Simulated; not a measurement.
## A Hubbard U under G0W0: CdS (Greenockite)

Aim: G0W0 for CdS (Greenockite) as the U on Cd d of the start is raised.

Calculated with an electronic-structure code; G0W0 on a series of starts, plane waves, PAW.

**Experimental background.**

- Gap 2.44 eV: direct optical gap from Tauc plot of (alpha h nu)^2; UV-Vis diffuse reflectance, Tauc plot; powder (hydrothermally grown snowflake-like CdS powder, without cocatalyst) (“Electric double layer-mediated polarization field for optimizing photogenerated carrier dynamics and thermodynamics”, 2023, pmc:10275871).

- Gap 2.5963 ± 0.0002 eV: B gap, Gamma7c-Gamma7v, natural isotopic composition; exciton reflectance; bulk crystal (natural CdS) (quoted in “Isotope dependence of band-gap energy”, 2008, arxiv:0807.2152).

- Gap 2.5809 ± 0.0002 eV: A gap, Gamma7c-Gamma9v, natural isotopic composition; exciton reflectance; bulk crystal (natural CdS) (quoted in “Isotope dependence of band-gap energy”, 2008, arxiv:0807.2152).

### Step 1. Set-up

The structure is hexagonal, space group P6_3mc (No. 186). Conventional cell: a = 4.137 Å, b = 4.137 Å, c = 6.714 Å, α = 90.00°, β = 90.00°, γ = 120.00°. Nearest to Cd lie 4 S at 2.52 to 2.53 Å. S has 4 Cd at 2.52 to 2.53 Å nearest. Farther neighbours and most contacts between anions are not listed.

The cell and positions come from the Crystallography Open Database and are kept as given unless a step says otherwise.

### Step 2. Start PBE

G0W0 replaces the xc potential by the self-energy, built once from these orbitals. Only a window of levels is corrected, while the sums run over the empty bands that the input names. This step takes PAW set soft_1 files.

This step: G0W0 on PBE, plane waves, PAW; PAW set soft_1.

The input, input.yaml:

```yaml
crystal:
  lattice:
    - [4.137, 0.0, 0.0]
    - [-2.0685, 3.5827470955, 0.0]
    - [0.0, 0.0, 6.7144]
  atoms:
    - { symbol: Cd, position: [0.6666666667, 0.3333333333, 0.0] }
    - { symbol: Cd, position: [0.3333333333, 0.6666666667, 0.5] }
    - { symbol: S, position: [0.6666666667, 0.3333333333, 0.375] }
    - { symbol: S, position: [0.3333333333, 0.6666666667, 0.875] }
kpoints:
  mp_grid: { grid: [6, 6, 4] }
hamiltonian:
  xc: pbe
  pseudopotentials: { kind: paw, paw: { folder: soft_1 } }
scf:
  occupations: { method: fixed }
gw:
  n_empty_bands: 415
  ecut_chi: 150.0
  qp_bands: [v2, c2]
  qp_kpoints: band_edges
  screening: { model: contour_deformation }
```

Started as:

```console
$ dft run input.yaml --threads 3 --pin off --max-ram 92160MiB --backend cuda --events-out ev --progress --plain --runs-dir out --devices 1 --max-vram 13GiB
```

Numbers of over 12 decimals in the logs are rounded to 6 here.

The log of the run:

```text
GPUs: using 1 of 1 available (devices: 1).
Engine: dft, x86_64-unknown-linux-gnu
Pseudopotentials: kind: paw
Pseudopotential: Cd, paw, valence charge 20, recommended cutoff 420 eV (normal), soft_1/Cd.paw
Pseudopotential: S, paw, valence charge 6, recommended cutoff 420 eV (normal), soft_1/S.paw
Functional definition: PBE
  parameter kappa = 0.804
  parameter beta = 0.066725
  exchange = pbe_x(kappa = kappa, mu = beta*pi^2/3)
  correlation = pbe_c(beta = beta)
device memory: the entry about to start is reckoned to put 1.0 GiB on a device that reports 44.0 GiB free (of which the cap on the GPU budget leaves the run 13.0 GiB)
GPU FFT provider: cuFFT
GPU libraries: cuBLAS 13.8.2, cuFFT 12.4.0, cuSOLVER 12.3.4
Crystal: 4 atoms, lattice volume = 99.520 Å³
Basis set: ecut = 420 eV, 1943 PW (Γ)
Bands: 32, of which v1, the nominal top of the filled ones, is band 26 counted from 1 (25 counted from 0)
Symmetry: 12 space group operations
Space group: P63mc (ITA 186), of the structure as read, at distance tolerance 4.6e-5 Å
k-points: 21 of 144 (time reversal used)
Non-local potential: Cd, projectors of the file, l = 0: 3, l = 1: 2, l = 2: 2, l = 3: 1
Non-local potential: S, projectors of the file, l = 0: 2, l = 1: 2, l = 2: 1
PAW form: soft (Blöchl's): semilocal exchange-correlation on the pseudo side does not see the compensation charge
PAW one-centre angular grid: Cd, 590 points (default); XC on 64 Gauss nodes
PAW one-centre angular grid: S, 110 points (default); XC on 64 Gauss nodes
Initial density: superposition of atomic densities (chi_scale 0.1, normalization cell, long waves kept (reshape's long-wave potential 0.00 eV rms))
Initial wavefunctions: pseudopotential atomic-orbital guess
GPU buffer pool allocated for 40500 grid points (all kernels)
GPU transforms: local potential and band sums: pruned to the plane-wave sphere, on 27×27×45
Functional: x = pbe(κ = 0.804, μ = 0.219515), c = pbe(β = 0.066725)
SCF iter   1: F=—  HF=-18315.916727 eV  |F-HF|=—  |Δ(HF+E_count)|=         —  Δρ=2.85e-2  dr2=7.10e-1  ethr=3.10e-3  ⟨swp⟩=4.9  Hψ=2383  notcnv=0  defer=81
preconditioner: auto → Resta (q_TF=auto, 2.449 Å⁻¹)  ε∞=4.5  [insulator: Δε(μ)=1.431 eV  Ē_g=11.892 eV  n_scr=22 (ndim 8)  ℏωp=22.3 eV  f_vac=0.073  ε∞_Penn≈4.5]
SCF iter   2: F=—  HF=-18315.769024 eV  |F-HF|=—  |Δ(HF+E_count)|=   1.48e-1  Δρ=1.38e-2  dr2=1.66e-1  ethr=1.37e-3  ⟨swp⟩=2.9  Hψ=1228  notcnv=0  defer=83
SCF iter   3: F=—  HF=-18315.759622 eV  |F-HF|=—  |Δ(HF+E_count)|=   9.40e-3  Δρ=4.64e-3  dr2=2.01e-2  ethr=3.19e-4  ⟨swp⟩=2.0  Hψ=799  notcnv=0  defer=83
SCF iter   4: F=—  HF=-18315.762383 eV  |F-HF|=—  |Δ(HF+E_count)|=   2.76e-3  Δρ=1.04e-3  dr2=1.51e-3  ethr=3.87e-5  ⟨swp⟩=2.0  Hψ=1005  notcnv=0  defer=83
SCF iter   5: F=—  HF=-18315.764005 eV  |F-HF|=—  |Δ(HF+E_count)|=   1.62e-3  Δρ=4.20e-4  dr2=2.30e-4  ethr=2.90e-6  ⟨swp⟩=2.6  Hψ=1054  notcnv=0  defer=83
SCF iter   6: F=—  HF=-18315.764533 eV  |F-HF|=—  |Δ(HF+E_count)|=   5.27e-4  Δρ=7.37e-5  dr2=6.01e-6  ethr=4.43e-7  ⟨swp⟩=2.0  Hψ=1073  notcnv=0  defer=83
SCF iter   7: F=—  HF=-18315.764557 eV  |F-HF|=—  |Δ(HF+E_count)|=   2.43e-5  Δρ=1.52e-5  dr2=2.93e-7  ethr=1.16e-8  ⟨swp⟩=2.0  Hψ=1058  notcnv=0  defer=58
SCF iter   8: F=-18315.764558 eV  HF=-18315.764558 eV  |F-HF|=3.89e-8  |Δ(HF+E_count)|=   8.70e-7  Δρ=3.95e-6  dr2=2.05e-8  ethr=1.92e-10  ⟨swp⟩=10.5  Hψ=3191  notcnv=0
SCF 1 converged in 8 iterations: F = -18315.764558 eV  dr2 = 2.05e-8
[...]
device memory: the entry about to start is reckoned to put 1.1 GiB (of the 1.1 GiB reckoned in all, the device holds 0.1 GiB already) on a device that reports 44.8 GiB free (of which the cap on the GPU budget leaves the run 12.9 GiB)
NSCF: frozen V_eff on 21 k-points, pencils in batches of 32, up to order 128
[...]
device memory: the entry about to start is reckoned to put 6.1 GiB on a device that reports 44.5 GiB free (of which the cap on the GPU budget leaves the run 13.0 GiB)
NSCF: frozen V_eff on 21 k-points
G₀W₀ screening: q 1/21
[... further progress lines ...]
SCF converged after 8 iterations
Free energy (F): -18315.764558 eV
Harris-Foulkes:  -18315.764558 eV  (|F-HF|=3.89e-8)
Internal energy: -18315.764558 eV  (E = F + TS)
E sigma→0 (E₀):  -18315.764558 eV
Fermi energy:    6.866836 eV
--- Per-component energies (eV) ---
  E_band       = -1014.964341
  E_kinetic    = 1092.679230
  E_local      = -8096.675241  (includes V_loc(G=0)·N_el)
  E_nonlocal   = 309.127467
  E_hartree    = 3685.361657
  E_xc         = -491.560541
  E_vxc        = -558.337911  (∫ρ·V_xc dr)
  E_paw        = -9415.002050  (= ΣΔE_a)
  E_vpaw       = -1132.477746  (= ΣTr[D̂ρ^β])
  E_aug_tail   = 0.000705  (compensation charges beyond the density's cutoff)
  E_ewald      = -5399.695785
  E_smearing   = -0.000000  (= −TS)
  E_closure    = -0.000000  (closes the sum)
  Σ components = -18315.764558   (vs F -18315.764558, Δ=0.00e0)
--- Band table (eV; the first three rows and the last of 21) ---
  k-point 0: bands = [... 22 lower, 6.0972, 6.8233, 6.8668, 6.8668, 8.0844, 9.6683, 13.3259, 13.3259, ... 2 higher]
  k-point 1: bands = [... 22 lower, 6.2033, 6.2033, 6.7469, 6.7469, 8.9700, 9.7430, 13.1724, 13.3954, ... 2 higher]
  k-point 2: bands = [... 22 lower, 6.4683, 6.4683, 6.4683, 6.4683, 9.7279, 9.7279, 13.0505, 13.0505, ... 2 higher]
  k-point 20: bands = [... 22 lower, 4.4523, 4.4523, 5.7454, 5.7454, 11.2753, 11.2753, 12.9577, 12.9577, ... 2 higher]
--- G₀W₀: contour deformation, 7 samples at zero and on the imaginary axis and 2 off it, 144 q-points, 415 empty bands' worth ---
  eigenvalues of the whole cell's RPA ε∞ on this k-mesh (on a slab, of 1 + 4πα/V) = 6.2485, 6.3219, 6.3219; static W/v taken at q = 0 is 0.158697
  bands read: the sum over 441 bands ends inside a degenerate multiplet in 8 slots, whose members it reads at an even weight; the widest, k=0: bands 441 to 442 (counted from 1) at 1/2 each
  gw.qp_kpoints: band_edges: 13 of 21 stored k-points solved, in 1 pass; an edge of the gap read off the rows below is read off those points alone
    valence top: of the k-points left out ik 12 came nearest to being solved in a further pass, in band 26 (counted from 1, as in the quasiparticle table): it holds the edge there only if its correction is more favourable than any solved in that band by at least 0.621 eV; those differ by 0.097 eV
    conduction bottom: of the k-points left out ik 12 came nearest to being solved in a further pass, in band 27 (counted from 1, as in the quasiparticle table): it holds the edge there only if its correction is more favourable than any solved in that band by at least 2.200 eV; those differ by 0.257 eV
    ik  band        ε_KS         Σx   Σc(E_QP)       V_xc       Z   E_QP_lin       E_QP  E_QP is
     0    25      6.8668   -20.8676     2.0605   -18.0768  0.7507     6.1192     6.1366  root
     0    26      6.8668   -20.8676     2.0605   -18.0768  0.7507     6.1192     6.1366  root
     0    27      8.0844    -8.7696    -3.5895   -12.4571  0.7940     8.1825     8.1823  root
     0    28      9.6683    -8.1843    -3.9993   -12.4441  0.7897     9.9303     9.9288  root
     1    25      6.7469   -20.6985     2.0996   -17.8563  0.7499     5.9858     6.0042  root
     1    26      6.7469   -20.6985     2.0996   -17.8563  0.7499     5.9858     6.0042  root
     1    27      8.9700    -9.8438    -3.4710   -13.4308  0.7831     9.0862     9.0859  root
     1    28      9.7430    -8.1668    -4.0168   -12.4397  0.7882    10.0005     9.9991  root
     2    25      6.4683   -20.3129     2.1815   -17.3625  0.7480     5.6786     5.6993  root
     2    26      6.4683   -20.3129     2.1815   -17.3625  0.7480     5.6786     5.6993  root
     2    27      9.7279    -8.6981    -3.9398   -12.8604  0.7828     9.9514     9.9504  root
     2    28      9.7279    -8.6981    -3.9398   -12.8604  0.7828     9.9514     9.9504  root
     3    25      6.6191   -20.3983     2.0958   -17.5498  0.7498     5.8472     5.8663  root
     3    26      6.6826   -20.6154     2.1205   -17.7451  0.7494     5.9138     5.9328  root
[...]
11    28     10.3524    -7.6772    -3.9319   -11.8157  0.7903    10.5600    10.5590  root
    20    25      5.7454   -19.2186     2.3624   -16.0364  0.7411     4.8990     4.9257  root
    20    26      5.7454   -19.2186     2.3624   -16.0364  0.7411     4.8990     4.9257  root
    20    27     11.2753    -8.3722    -4.2983   -13.0252  0.7788    11.6334    11.6300  root
    20    28     11.2753    -8.3722    -4.2983   -13.0252  0.7788    11.6334    11.6300  root
```

The job ended after 53 s (1 × NVIDIA H100 80GB HBM3 (shared by 6 runs) with 3 threads of AMD EPYC 7R13 (Zen 3), shared host; peak memory 2.1 GiB; 80 s of CPU time).

This step gave:

| Item | Value |
| --- | --- |
| bands summed | 441 |
| RPA ε∞ on this mesh (eigenvalues) | 6.249, 6.322, 6.322 |
| plane waves in the screening matrix | 391 |
| q-points in the mesh | 144 |
| G0W0 gap on the mesh | 2.046 eV |
| k of the valence top | 0, 0, 0 |
| k of the conduction bottom | 0, 0, 0 |
| starting gap on the mesh | 1.218 eV |
| Z at the valence top | 0.7507 |
| Z at the conduction bottom | 0.7940 |
| least direct G0W0 gap on the computed points | 2.046 eV |

The gap on the mesh goes from 1.22 eV to 2.05 eV, a correction of +0.83 eV. Between the two edge states, bare exchange in place of the xc potential would open the gap by 6.48 eV, and correlation takes back 5.65 eV.

### Step 3. Start PBE+U(Cd-d,2)

A Hubbard term shifts the chosen shell in the start, and with it the screening and the orbitals.

This step: G0W0 on PBE+U, plane waves, PAW; PAW set soft_1.

Changes to input.yaml since step 2:

```diff
@@ -14,2 +14,5 @@
   xc: pbe
+  hubbard:
+    projectors: ortho-atomic
+    sites: [{ species: Cd, l: d, u_eff: 2.0 }]
   pseudopotentials: { kind: paw, paw: { folder: soft_1 } }
```

The log of the run:

```text
GPUs: using 1 of 1 available (devices: 1).
[...]
GPU FFT provider: cuFFT
GPU libraries: cuBLAS 13.8.2, cuFFT 12.4.0, cuSOLVER 12.3.4
Crystal: 4 atoms, lattice volume = 99.520 Å³
Basis set: ecut = 420 eV, 1943 PW (Γ)
Bands: 32, of which v1, the nominal top of the filled ones, is band 26 counted from 1 (25 counted from 0)
[... 1 set-up line left out ...]
[...]
k-points: 21 of 144 (time reversal used)
[...]
GPU buffer pool allocated for 40500 grid points (all kernels)
[...]
iter 1 solved again at ethr=1.39e-3 eV; its pass at ethr=3.10e-3 eV (dr2=7.22e-1 eV) is discarded
[...]
SCF iter   8: F=-18315.723793 eV  HF=-18315.723793 eV  |F-HF|=3.39e-8  |Δ(HF+E_count)|=   7.86e-7  Δρ=3.39e-6  dr2=1.61e-8  ethr=1.92e-10  ⟨swp⟩=10.5  Hψ=3067  notcnv=0
SCF 1 converged in 8 iterations: F = -18315.723793 eV  dr2 = 1.61e-8
[...]
Occupation matrices written to <dir>
[...]
0    25      6.7989   -20.4441     1.9901   -17.7584  0.7524     6.0901     6.1034  root
     0    26      6.7989   -20.4441     1.9901   -17.7584  0.7524     6.0901     6.1034  root
     0    27      8.0892    -8.7527    -3.5875   -12.4491  0.7966     8.1983     8.1980  root
     0    28      9.6721    -8.1559    -3.9921   -12.4216  0.7924     9.9472     9.9457  root
     1    25      6.6814   -20.2866     2.0301   -17.5468  0.7516     5.9574     5.9716  root
     1    26      6.6814   -20.2866     2.0301   -17.5468  0.7516     5.9574     5.9716  root
     1    27      8.9688    -9.7719    -3.4826   -13.3865  0.7857     9.1011     9.1008  root
     1    28      9.7475    -8.1483    -4.0086   -12.4257  0.7909    10.0177    10.0163  root
[...]
20    25      5.7057   -18.9398     2.3073   -15.8265  0.7430     4.8777     4.8997  root
    20    26      5.7057   -18.9398     2.3073   -15.8265  0.7430     4.8777     4.8997  root
    20    27     11.2782    -8.3317    -4.2905   -12.9916  0.7816    11.6508    11.6475  root
    20    28     11.2782    -8.3317    -4.2905   -12.9916  0.7816    11.6508    11.6475  root
[key lines of the parts left out:]
SCF converged after 8 iterations
Free energy (F): -18315.723793 eV
Fermi energy:    6.798930 eV
```

The job ended after 51 s (1 × NVIDIA H100 80GB HBM3 (shared by 6 runs) with 3 threads; peak memory 2.1 GiB; 84 s of CPU time).

This step gave:

- bands summed: 441
- RPA ε∞ on this mesh (eigenvalues): 6.055, 6.115, 6.115
- plane waves in the screening matrix: 391
- q-points in the mesh: 144
- G0W0 gap on the mesh: 2.095 eV
- k of the valence top: 0, 0, 0
- k of the conduction bottom: 0, 0, 0
- starting gap on the mesh: 1.290 eV
- Z at the valence top: 0.7524
- Z at the conduction bottom: 0.7966
- least direct G0W0 gap on the computed points: 2.095 eV

Against the run with 6×6×4 mesh, 415 empty bands, screening to 150 eV, PAW set soft_1 files on PBE, the gap moves by +0.05 eV, while the start moved by +0.07 eV.

### Step 4. Start PBE+U(Cd-d,3)

Changes to input.yaml since step 3:

```diff
@@ -16,3 +16,3 @@
     projectors: ortho-atomic
-    sites: [{ species: Cd, l: d, u_eff: 2.0 }]
+    sites: [{ species: Cd, l: d, u_eff: 3.0 }]
   pseudopotentials: { kind: paw, paw: { folder: soft_1 } }
```

The log of the run:

```text
GPUs: using 1 of 1 available (devices: 1).
[...]
GPU FFT provider: cuFFT
GPU libraries: cuBLAS 13.8.2, cuFFT 12.4.0, cuSOLVER 12.3.4
Crystal: 4 atoms, lattice volume = 99.520 Å³
Basis set: ecut = 420 eV, 1943 PW (Γ)
Bands: 32, of which v1, the nominal top of the filled ones, is band 26 counted from 1 (25 counted from 0)
[... 1 set-up line left out ...]
[...]
k-points: 21 of 144 (time reversal used)
[...]
1    28      9.7495    -8.1401    -4.0049   -12.4194  0.7920    10.0254    10.0240  root
[...]
20    25      5.6895   -18.8335     2.2878   -15.7430  0.7438     4.8661     4.8868  root
    20    26      5.6895   -18.8335     2.2878   -15.7430  0.7438     4.8661     4.8868  root
    20    27     11.2796    -8.3138    -4.2870   -12.9764  0.7827    11.6586    11.6552  root
    20    28     11.2796    -8.3138    -4.2870   -12.9764  0.7827    11.6586    11.6552  root
[key lines of the parts left out:]
SCF converged after 8 iterations
Free energy (F): -18315.705081 eV
Fermi energy:    6.770046 eV
```

The job ended after 92 s (1 × NVIDIA H100 80GB HBM3 (shared by 6 runs) with 3 threads; peak memory 2.1 GiB).

Numbers from this step:

```
bands summed                                 : 441
RPA ε∞ on this mesh (eigenvalues)            : 5.978, 6.034, 6.034
plane waves in the screening matrix          : 391
G0W0 gap on the mesh                         : 2.119 eV
k of the valence top                         : 0, 0, 0
k of the conduction bottom                   : 0, 0, 0
starting gap on the mesh                     : 1.321 eV
least direct G0W0 gap on the computed points : 2.119 eV
```

Against the run with 6×6×4 mesh, 415 empty bands, screening to 150 eV, PAW set soft_1 files on PBE+U(Cd-d,2), the gap moves by +0.02 eV, while the start moved by +0.03 eV.

### Step 5. Start PBE+U(Cd-d,5)

Changes to input.yaml since step 4:

```diff
@@ -16,3 +16,3 @@
     projectors: ortho-atomic
-    sites: [{ species: Cd, l: d, u_eff: 3.0 }]
+    sites: [{ species: Cd, l: d, u_eff: 5.0 }]
   pseudopotentials: { kind: paw, paw: { folder: soft_1 } }
```

The log of the run:

```text
GPUs: using 1 of 1 available (devices: 1).
[...]
GPU FFT provider: cuFFT
GPU libraries: cuBLAS 13.8.2, cuFFT 12.4.0, cuSOLVER 12.3.4
Crystal: 4 atoms, lattice volume = 99.520 Å³
Basis set: ecut = 420 eV, 1943 PW (Γ)
Bands: 32, of which v1, the nominal top of the filled ones, is band 26 counted from 1 (25 counted from 0)
[... 1 set-up line left out ...]
[...]
k-points: 21 of 144 (time reversal used)
[...]
1    28      9.7533    -8.1256    -3.9978   -12.4082  0.7938    10.0396    10.0381  root
[...]
20    25      5.6624   -18.6665     2.2588   -15.6070  0.7449     4.8427     4.8617  root
    20    26      5.6624   -18.6665     2.2588   -15.6070  0.7449     4.8427     4.8617  root
    20    27     11.2820    -8.2817    -4.2803   -12.9491  0.7846    11.6725    11.6692  root
    20    28     11.2820    -8.2817    -4.2803   -12.9491  0.7846    11.6725    11.6692  root
[key lines of the parts left out:]
SCF converged after 8 iterations
Free energy (F): -18315.670537 eV
Fermi energy:    6.720247 eV
```

Wall time 1.8 min (1 × NVIDIA H100 80GB HBM3 (shared by 6 runs) with 3 threads); peak memory 2.1 GiB.

This step gave:

```
bands summed                                 : 441
RPA ε∞ on this mesh (eigenvalues)            : 5.852, 5.900, 5.900
plane waves in the screening matrix          : 391
G0W0 gap on the mesh                         : 2.168 eV
k of the valence top                         : 0, 0, 0
k of the conduction bottom                   : 0, 0, 0
starting gap on the mesh                     : 1.375 eV
least direct G0W0 gap on the computed points : 2.168 eV
```

Against the run with 6×6×4 mesh, 415 empty bands, screening to 150 eV, PAW set soft_1 files on PBE+U(Cd-d,3), the gap moves by +0.05 eV, while the start moved by +0.05 eV.

### Step 6. The series

All with 6×6×4 mesh, 415 empty bands, screening to 150 eV, PAW set soft_1 files. Times are wall times on 1 × NVIDIA H100 80GB HBM3 (shared by 6 runs) with 3 threads of AMD EPYC 7R13 (Zen 3), shared host, good to a factor of about two.

| U on Cd d (eV) | starting gap (eV) | G0W0 gap (eV) | shift (eV) | mean RPA ε∞ | time |
| --- | --- | --- | --- | --- | --- |
| 0 | 1.22 | 2.05 | +0.83 | 6.30 | 53 s |
| 2 | 1.29 | 2.09 | +0.80 | 6.10 | 51 s |
| 3 | 1.32 | 2.12 | +0.80 | 6.02 | 92 s |
| 5 | 1.38 | 2.17 | +0.79 | 5.88 | 1.8 min |

### Step 7. Results

```json
{
 "PBE": "start 1.22 eV, G0W0 2.05 eV",
 "PBE+U(Cd-d,2)": "start 1.29 eV, G0W0 2.09 eV",
 "PBE+U(Cd-d,3)": "start 1.32 eV, G0W0 2.12 eV",
 "PBE+U(Cd-d,5)": "start 1.38 eV, G0W0 2.17 eV",
 "known limits": "not at the basis limit; no spin-orbit coupling"
}
```

In words: From 0 to 5 eV the starting gap changes by +0.16 eV and the G0W0 gap by +0.12 eV, while the mean ε∞ goes from 6.30 to 5.88. The correction stays positive over the whole series, so no start here reproduces itself. Against experiment, by G0W0@PBE: the direct gap of 2.05 eV lies −0.39 eV from the measured 2.44 eV (direct, 2023); the direct gap of 2.05 eV lies −0.55 eV from the measured 2.5963 ± 0.0002 eV (exciton, quoted 2008); the direct gap of 2.05 eV lies −0.54 eV from the measured 2.5809 ± 0.0002 eV (exciton, quoted 2008). An exciton line or allowed optical edge lies below the quasiparticle gap by the binding energy; a forbidden edge can push the onset above it. The fundamental gap at the top of the series is 2.17 eV. These are gaps on a coarse mesh. The calculation has static nuclei and no excitons; a measured gap holds zero-point and thermal motion, which mostly lowers it. Against the values above the computed gap that would widen the miss. Too strong a screening could explain it: the start's gap is only 1.22 eV, and one shot does not repair that. Bands and cutoff are finite, so the gap is not at the basis limit. The miss can reach some tenths of an eV and take either sign; the mesh is an error of its own. The many-body steps are scalar-relativistic: spin-orbit coupling is not in them.

[Paths, hosts, dates, memory and timing lines, banners, echoed tables and standing remarks are left out of the program output.]

[Logs are printed without paths, hosts, clocks, repeated set-up lines and the standing remarks that a program may print on its own settings, such as how far it seeks lower states.]

[Runs of the session that timed out or met a known fault of the program may be left out.]

[Cells called generated may have been cut or substituted from an entry of the Crystallography Open Database or the Materials Project.]

[Hosts, paths, dates, database ids (printed as entryN), source tags and the programs' standing remarks are cut or masked in the printed files.]
